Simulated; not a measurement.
# Heat capacity at 100 K and zero-point energy of AlRu from three phonon edge frequencies

AlRu is an ordered intermetallic with the caesium chloride structure. Its heat capacity enters any estimate of how fast a part cools, and its zero-point energy enters comparisons of stability between compounds. Both normally need the whole phonon spectrum. Here a gap separates the three acoustic from the three optical branches, and the question is what the edges of the two groups give by themselves. The first attempt at the heat capacity below contains an error, which is found and corrected further on.

## Two simple spectra

A harmonic mode of frequency $\omega$ contributes to the heat capacity $k_B$ times the Einstein function

$$f_E(x)=\frac{x^2e^x}{(e^x-1)^2},\qquad x=\frac{\hbar\omega}{k_BT}.$$

For the acoustic branches, the first approximation is Debye's: a density of modes proportional to $\omega^2$, cut off at the top of the branches, $\omega_a$. Averaging $f_E$ over this density gives

$$f_D(x_a)=\frac{3I}{x_a^3},\qquad I=\int_0^{x_a}\frac{t^4e^t}{(e^t-1)^2}\,dt.$$

For the optical branches, the second approximation puts all modes at one frequency. Two of the three branches are transverse. A rough rule from ionic crystals, tried here on a metal and judged at the end, places these at the lower edge and the longitudinal one at the upper edge, so that

$$\tilde\nu_E=\frac{2\tilde\nu_1+\tilde\nu_2}{3}.$$

| quantity | symbol | value | unit | origin |
| --- | --- | --- | --- | --- |
| top of the acoustic branches | $\tilde\nu_a$ | 216.3 | cm⁻¹ | computed [1] |
| bottom of the optical branches | $\tilde\nu_1$ | 283.9 | cm⁻¹ | computed [1] |
| top of the optical branches | $\tilde\nu_2$ | 362.2 | cm⁻¹ | computed [1] |
| temperature | $T$ | 100 | K | chosen condition |
| highest second-lowest frequency over the computed wavevectors (about the top of the transverse acoustic branches) | $\tilde\nu_{TA}$ | 207.7 | cm⁻¹ | computed [1] |
| arithmetic mean frequency of the whole spectrum | $\langle\tilde\nu\rangle$ | 241.2 | cm⁻¹ | computed [1] |

[1] Computed: unnamed code, DFT PBEsol, scalar-relativistic, plane waves, PAW.

Constants: $hc/k_B$ = 1.4388 K per cm⁻¹; $R$ = 8.3145 J/(mol K); 0.12398 meV per cm⁻¹.

The frequencies come from a linear-response calculation with the settings below. The starting structure was taken from the Crystallography Open Database.

The runs behind the computed values (settings):

| task | program | k mesh | q mesh or supercell | cutoff | occupations | volume an atom (Å³) | gap on the mesh (eV) |
| --- | --- | --- | --- | --- | --- | --- | --- |
| phonons by linear response | unnamed code | 12×12×12 | 4×4×4 | 420 eV | methfessel-paxton 0.15 eV | 13.172 | none |

## First attempt at the heat capacity

The reduced acoustic cut-off is

$$x_a=\frac{hc}{k_B}\frac{\tilde\nu_a}{T}=\frac{1.4388\times216.3}{100}=3.112.$$

The integral is done by Simpson's rule with 8 equal intervals.

Integrand t⁴eᵗ/(eᵗ − 1)² at 9 even points from 0 to the upper limit (arithmetic):

| t | integrand | Simpson weight |
| --- | --- | --- |
| 0 | 0 | 1 |
| 0.3890 | 0.1494 | 4 |
| 0.7780 | 0.5757 | 2 |
| 1.167 | 1.217 | 4 |
| 1.556 | 1.987 | 2 |
| 1.945 | 2.786 | 4 |
| 2.334 | 3.526 | 2 |
| 2.723 | 4.136 | 4 |
| 3.112 | 4.573 | 1 |

Each integrand is multiplied by its weight, the products are added, and the sum is multiplied by a third of the step, 0.3890/3. This gives $I=6.471$.

Debye's law for a mole of atoms is $3R$ times $f_D$:

$$C_a=3\times8.3145\times\frac{3\times6.471}{3.112^3}=16.07\ \text{J/(mol K)}.$$

For the optical part,

$$\tilde\nu_E=\frac{2\times283.9+362.2}{3}=310.0\ \text{cm}^{-1},\qquad x_E=\frac{1.4388\times310.0}{100}=4.460.$$

The optical branches are three of six and hold half of the $3R$. With $e^{4.460}=86.49$,

$$C_o=\frac{3R}{2}f_E(x_E)=1.5\times8.3145\times\frac{4.460^2\times86.49}{85.49^2}=2.936\ \text{J/(mol K)}.$$

The total is $16.07+2.936=19.01$ J/(mol K).

## The check that fails

At high temperature every mode must give its classical share, and a mole of atoms must reach $3R$. For small $x_a$ the integrand tends to $t^2$, so $I\to x_a^3/3$ and $f_D\to1$; $f_E$ also tends to 1. The expressions just used then add up to $3R+\tfrac32R=4.5R$, which is too much.

The fault lies in the acoustic step. Debye's law with the prefactor $3R$ treats all modes of the crystal as acoustic. With two atoms in the cell only half of them are, and the other half had already been counted in $C_o$. The prefactor must be $3R/2$:

$$C_a=1.5\times8.3145\times\frac{3\times6.471}{3.112^3}=8.033\ \text{J/(mol K)},$$

$$C_V=8.033+2.936=10.97\ \text{J/(mol K)}.$$

The high-temperature limit is now $3R$.

## Zero-point energy

Each mode holds $\tfrac12\hbar\omega$. The mean frequency of a Debye spectrum is $\tfrac34\omega_a$, so an acoustic mode holds $\tfrac38\hbar\omega_a$ on average. Of the three modes an atom, half are acoustic and half optical:

$$Z=\frac32\left[\frac38\hbar\omega_a+\frac12\hbar\omega_E\right].$$

In wavenumbers the bracket is $\tfrac38\times216.3+310.0/2=236.1$ cm⁻¹, and

$$Z=1.5\times0.12398\times236.1=43.91\ \text{meV an atom}.$$

## How good the three edges are

| quantity | this estimate | held against | unit | estimate less reference |
| --- | --- | --- | --- | --- |
| heat capacity at 100 K, against the sum over the full harmonic spectrum | 10.97 | 10.91 (a) | J/(mol K) | +0.060 (+0.5 %) |
| zero-point energy an atom, against the sum over the full harmonic spectrum | 43.91 | 44.86 (a) | meV | −0.95 (−2.1 %) |

(a) Full calculation, as in [1].

The reference is the sum over the full harmonic spectrum of the same PBEsol calculation from which the edges were taken. The comparison therefore tests only the replacement of the spectrum by two simple shapes.

The zero-point energy depends on the spectrum only through its mean frequency. The bracket above is the model's mean, 236.1 cm⁻¹, against 241.2 cm⁻¹ for the full spectrum. The shortfall of 5.1 cm⁻¹ is the whole miss. Since each group holds half the modes, the acoustic and optical means together are about 10 cm⁻¹ too low.

The heat capacity helps to tell which group is at fault. Differentiating the two expressions gives

$$\frac{d\ln C_a}{d\ln\omega_a}=-3+\frac{x_a}{I}\,\frac{x_a^4e^{x_a}}{(e^{x_a}-1)^2}\approx-0.8,\qquad \frac{d\ln C_o}{d\ln\omega_E}=2-x_E\coth\frac{x_E}{2}\approx-2.6.$$

Raising the acoustic mean alone by 10 cm⁻¹ would lower $C_V$ by about 0.4 J/(mol K); raising the optical mean alone would lower it by about 0.25. The full sum is lower by only 0.060. Both misses are roughly met if the optical mean is raised by some 20 cm⁻¹ and the acoustic mean lowered by some 10. The mode frequencies of the full calculation bear this out: the model's optical mean is nearly 20 cm⁻¹ too low, and its acoustic mean is too high by somewhat less than 10 cm⁻¹. The close hit in the heat capacity thus rests on cancelling errors.

There is a good reason for the optical error. In an ionic crystal, the long-range electric field lifts the longitudinal mode above the transverse ones. AlRu is a metal, its electrons screen that field, and cubic symmetry makes the three optical modes equal at the zone centre. The double weight on the lower edge has no basis here. In the full calculation both optical edges lie at the same point of the zone boundary, with one mode at the bottom and two at the top.

On the acoustic side, the cut-off is the highest point of all three branches. The transverse branches reach 207.7 cm⁻¹, only 8.6 cm⁻¹ less, and giving them their own cut-off would lower the acoustic mean by about 4 cm⁻¹. The full calculation also shows the two lowest branches lying much lower at other points of the zone boundary, down to about 120 cm⁻¹, which pulls the mean down further.

The model should not be carried to a few kelvin. There $I$ becomes constant and $C_a$ varies as $(T/\omega_a)^3$, whereas the true coefficient is set by the sound velocities, which the edge does not fix. Against a measurement at 100 K, errors in the computed frequencies themselves would also count. If, for example, they were all 3 % too high, $Z$ would be 3 % too high and $C_V$ about 4 % too low. A measured heat capacity also contains the electronic part and the effect of thermal expansion, which both the estimate and the full sum leave out.

Measured cost of this study's runs, whether or not they are used above (PBEsol, AlRu, 2 atoms, k-mesh 12×12×12, cutoff 420 eV), all on 4 threads of Arm Neoverse N1, shared host:

| run | q-mesh | runs | wall time |
| --- | --- | --- | --- |
| cell relaxation | – | 2 | 6.8 to 7.8 s each |
| DFPT phonons | 4×4×4 | 1 | 4.3 min |
